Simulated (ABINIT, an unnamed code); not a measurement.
**Converging GW for Ca3BiN (Pm-3m) in ABINIT**

Aim: raise bands and screening cutoff together for Ca3BiN (Pm-3m) and follow gap and time.

Main program and level: ABINIT 10.8.3; LDA and many-body steps on it, plane waves.

Report form: the programs' logs are mostly left out.

### 1. The starting structure

Symmetry: Pm-3m, No. 221, cubic system. The conventional cell has a = 4.888 Å, b = 4.888 Å, c = 4.888 Å, α = 90.00°, β = 90.00°, γ = 90.00°. Nearest to Ca lie 2 N at 2.44 Å. Nearest to Bi lie 12 Ca at 3.46 Å. Nearest to N lie 6 Ca at 2.44 Å. Farther neighbours and most contacts between anions are not listed.

The cell and positions come from the Crystallography Open Database and are kept as given unless a step says otherwise. Spin-orbit coupling is left out unless a step names it.

### 2. Empty states on the mesh, 2×2×2 mesh, 234 bands

This step: ABINIT 10.8.3; DFT, LDA, plane waves, norm-conserving pseudopotentials.

The sums over transitions need many empty states on a uniform mesh; this step solves for them.

run.abi reads:

```
acell 3*1.0 Angstrom
rprim 
  4.888400000000 0.000000000000 0.000000000000
  0.000000000000 4.888400000000 0.000000000000
  0.000000000000 0.000000000000 4.888400000000
ntypat 3
znucl 20 83 7
natom 5
typat 1 1 1 2 3
xred 
  0.000000000000 0.500000000000 0.500000000000
  0.500000000000 0.000000000000 0.500000000000
  0.500000000000 0.500000000000 0.000000000000
  0.000000000000 0.000000000000 0.000000000000
  0.500000000000 0.500000000000 0.500000000000
pp_dirpath "pseudos"
pseudos "Ca.upf, Bi.upf, N.upf"
ecut 36
ngkpt 2 2 2
nshiftk 1
shiftk 0 0 0
kptopt 1
chksymbreak 0
iscf -2
irdden 1
istwfk *1
nband 234
nbdbuf 20
tolwfr 1e-09
nstep 60
prtvol 0
indata_prefix "in"
outdata_prefix "out"
tmpdata_prefix "tmp"
```

On the command line:

```sh
$ OMP_NUM_THREADS=1 mpirun -n 4 abinit run.abi > log
```

The job ended after 1.7 min (4 MPI ranks of Arm Neoverse V1, shared host; peak memory 0.55 GiB; 6.7 min of CPU time).

Numbers from this step:

| Property | Result |
| --- | --- |
| gap | 0.3369 eV |
| k of the valence top | 0, 0, 0 |
| k of the conduction bottom | 0, 0, 0 |
| least direct gap | 0.3369 eV |
| k points computed | 4 |
| lowest point of the top converged band, above the valence top | 67.3221 eV |

On this mesh the gap is 0.337 eV.

The density comes from a self-consistent run that is not shown.

### 3. Screening, 2×2×2 mesh, 48 bands, screening to 62.6 eV

The RPA dielectric matrix is built and inverted for each q.

This step: RPA screening on LDA, plane waves, norm-conserving pseudopotentials.

Edit run.abi of step 2 so:

```diff
@@ -23,10 +23,11 @@
 chksymbreak 0
-iscf -2
-irdden 1
 istwfk *1
-nband 234
-nbdbuf 20
-tolwfr 1e-09
-nstep 60
-prtvol 0
+occopt 1
+irdwfk 1
+optdriver 3
+nband 48
+ecuteps 2.3
+inclvkb 2
+awtr 1
+symchi 1
 indata_prefix "in"
```

Elapsed: 7.6 s, on 4 MPI ranks; peak memory 0.86 GiB; 30 s of CPU time.

This step gave:

| Quantity | Value |
| --- | --- |
| ε∞ with local fields, on this mesh, along the program's q direction | 305.3 |
| the same without local fields | 366.7 |
| plasma frequency | 24.29 eV |
| plane waves in the screening matrix | 123 |

Local fields lower ε∞ by 17 %. The value itself is an artefact of the mesh, where one narrow direct gap carries too much weight.

### 4. 48 bands, 62.6 eV

The self-energy is evaluated for the states that the input lists, and the levels follow from it, in one-shot runs by the linearised quasiparticle equation.

This step: G0W0 on LDA, plane waves, norm-conserving pseudopotentials.

Edit run.abi of step 3 so:

```diff
@@ -26,8 +26,15 @@
 irdwfk 1
-optdriver 3
+optdriver 4
 nband 48
+gwcalctyp 0
+ecutsigx 36
+symsigma 1
+nkptgw 1
+kptgw 
+  0.0000000000 0.0000000000 0.0000000000
+bdgw 
+  23 27
 ecuteps 2.3
-inclvkb 2
-awtr 1
-symchi 1
+irdscr 1
+ppmodel 1
 indata_prefix "in"
```

The job ended after 4 s (4 MPI ranks; peak memory 0.44 GiB; 16 s of CPU time).

This step gave:

| Item | Value |
| --- | --- |
| G0W0 gap on the points computed | 1.273 eV |
| starting gap on the mesh | 0.3369 eV |
| k of the valence top | 0, 0, 0 |
| k of the conduction bottom | 0, 0, 0 |
| Z at the valence top | 0.788 |
| Z at the conduction bottom | 0.807 |
| least direct G0W0 gap on the computed points | 1.273 eV |

The gap on the mesh goes from 0.34 eV to 1.27 eV, a correction of +0.94 eV.

### 5. Screening, 2×2×2 mesh, 102 bands, screening to 114.3 eV

This step: RPA screening on LDA, plane waves, norm-conserving pseudopotentials.

Edit run.abi of step 4 so:

```diff
@@ -26,15 +26,8 @@
 irdwfk 1
-optdriver 4
-nband 48
-gwcalctyp 0
-ecutsigx 36
-symsigma 1
-nkptgw 1
-kptgw 
-  0.0000000000 0.0000000000 0.0000000000
-bdgw 
-  23 27
-ecuteps 2.3
-irdscr 1
-ppmodel 1
+optdriver 3
+nband 102
+ecuteps 4.2
+inclvkb 2
+awtr 1
+symchi 1
 indata_prefix "in"
```

The job ended after 22 s (4 MPI ranks; peak memory 1.1 GiB).

Numbers from this step:

- ε∞ with local fields, on this mesh, along the program's q direction: 309.9
- the same without local fields: 366.9
- plasma frequency: 24.29 eV
- plane waves in the screening matrix: 341

### 6. 102 bands, 114.3 eV

This step: G0W0 on LDA, plane waves, norm-conserving pseudopotentials.

Edit run.abi of step 5 so:

```diff
@@ -26,8 +26,15 @@
 irdwfk 1
-optdriver 3
+optdriver 4
 nband 102
+gwcalctyp 0
+ecutsigx 36
+symsigma 1
+nkptgw 1
+kptgw 
+  0.0000000000 0.0000000000 0.0000000000
+bdgw 
+  23 27
 ecuteps 4.2
-inclvkb 2
-awtr 1
-symchi 1
+irdscr 1
+ppmodel 1
 indata_prefix "in"
```

The job ended after 6.8 s (4 MPI ranks; peak memory 0.93 GiB; 27 s of CPU time).

Numbers from this step:

| Quantity | Value |
| --- | --- |
| G0W0 gap on the points computed | 1.169 eV |
| starting gap on the mesh | 0.3369 eV |
| k of the valence top | 0, 0, 0 |
| k of the conduction bottom | 0, 0, 0 |
| Z at the valence top | 0.776 |
| Z at the conduction bottom | 0.802 |
| least direct G0W0 gap on the computed points | 1.169 eV |

Against G0W0 in ABINIT (2×2×2 mesh, 48 bands, screening to 62.6 eV, Godby-Needs plasmon pole), the gap moves by −0.104 eV.

### 7. Screening, 2×2×2 mesh, 214 bands, screening to 176.9 eV

This step: RPA screening on LDA, plane waves, norm-conserving pseudopotentials.

Edit run.abi of step 6 so:

```diff
@@ -26,15 +26,8 @@
 irdwfk 1
-optdriver 4
-nband 102
-gwcalctyp 0
-ecutsigx 36
-symsigma 1
-nkptgw 1
-kptgw 
-  0.0000000000 0.0000000000 0.0000000000
-bdgw 
-  23 27
-ecuteps 4.2
-irdscr 1
-ppmodel 1
+optdriver 3
+nband 214
+ecuteps 6.5
+inclvkb 2
+awtr 1
+symchi 1
 indata_prefix "in"
```

Wall time 60 s (4 MPI ranks); peak memory 1.6 GiB; 4 min of CPU time.

This step gave:

```yaml
eps_infinity_with_local_fields_on_this_mesh_along_the_program_s_q_direction: 310.4
the_same_without_local_fields: 366.9
plasma_frequency: 24.29 eV
plane_waves_in_the_screening_matrix: 619
```

### 8. 214 bands, 176.9 eV

This step: G0W0 on LDA, plane waves, norm-conserving pseudopotentials.

Edit run.abi of step 7 so:

```diff
@@ -26,8 +26,15 @@
 irdwfk 1
-optdriver 3
+optdriver 4
 nband 214
+gwcalctyp 0
+ecutsigx 36
+symsigma 1
+nkptgw 1
+kptgw 
+  0.0000000000 0.0000000000 0.0000000000
+bdgw 
+  23 27
 ecuteps 6.5
-inclvkb 2
-awtr 1
-symchi 1
+irdscr 1
+ppmodel 1
 indata_prefix "in"
```

Wall time 23 s (4 MPI ranks); peak memory 1.6 GiB.

Numbers from this step:

| Item | Value |
| --- | --- |
| G0W0 gap on the points computed | 1.231 eV |
| starting gap on the mesh | 0.3369 eV |
| k of the valence top | 0, 0, 0 |
| k of the conduction bottom | 0, 0, 0 |
| least direct G0W0 gap on the computed points | 1.231 eV |

Against G0W0 in ABINIT (2×2×2 mesh, 102 bands, screening to 114.3 eV, Godby-Needs plasmon pole), the gap moves by +0.062 eV.

### 9. Side by side

Times are wall times on 4 MPI ranks of Arm Neoverse V1, shared host, good to a factor of about two. A run's time includes the screening step that it read.

```csv
run,mesh,bands,screening cutoff (eV),DFT gap (eV),gap on the mesh (eV),direct (eV),ε∞ used,time
"48 bands, 62.6 eV",2×2×2,48,62.6,0.337,1.273,1.273,305.34,12 s
"102 bands, 114.3 eV",2×2×2,102,114.3,0.337,1.169,1.169,309.89,28 s
"214 bands, 176.9 eV",2×2×2,214,176.9,0.337,1.231,1.231,310.36,83 s
```

### 10. Results

| Quantity | Value |
| --- | --- |
| 48 bands, 62.6 eV | 1.273 eV |
| 102 bands, 114.3 eV | 1.169 eV |
| 214 bands, 176.9 eV | 1.231 eV |
| known limits | not at the basis limit; exchange with frozen shells missing; screening runs away on this mesh; no spin-orbit coupling; coarse k mesh |

From the first rung to the last the gap moves by −0.04 eV for 7.2 times the time. The gap turns back along the series, so no limit is drawn from it. In the G0W0 runs levels were corrected at 1 k point alone, so a gap called «on the mesh» is the least over those, and an edge elsewhere would be missed. The 2×2×2 mesh is coarse for this cell, which bears on the long-range parts of exchange and screening. Where an edge is built on 6p states of lead, bismuth or thallium, scalar-relativistic gaps usually stand too wide, by a few tenths to over one eV. The norm-conserving file of at least one element keeps a d shell over frozen s and p shells of the same row. Exchange with those shells is missing from the self-energy, an error of 0.3 to 0.9 eV in cases checked, whose sign depends on which edge lies on those atoms. On this mesh the RPA ε∞ passes 90, more than nearly any semiconductor shows; a coarse mesh does this where one point with a narrow direct gap carries much weight. The screening is then too strong, and the G0W0 gap should not be taken as the material's. The many-body steps are scalar-relativistic: spin-orbit coupling is not in them.

[Paths, hosts, dates, memory and timing lines, banners, echoed tables and standing remarks are left out of the program output.]

[Logs are printed without paths, hosts, clocks, repeated set-up lines and the standing remarks that a program may print on its own settings, such as how far it seeks lower states.]

[Runs of the session that timed out or met a known fault of the program may be left out.]

[Hosts, paths, dates, database ids (printed as entryN), source tags and the programs' standing remarks are cut or masked in the printed files.]

[G0W0 gaps are taken among the corrected bands and points alone; a level outside them can change the order at an edge.]

[Where the unnamed code stands beside ABINIT at settings called matched, ABINIT's density can come from a denser mesh and the files from another edition; pairs whose starting gaps differed by over 0.03 eV were left out, so agreement reads better than it is.]
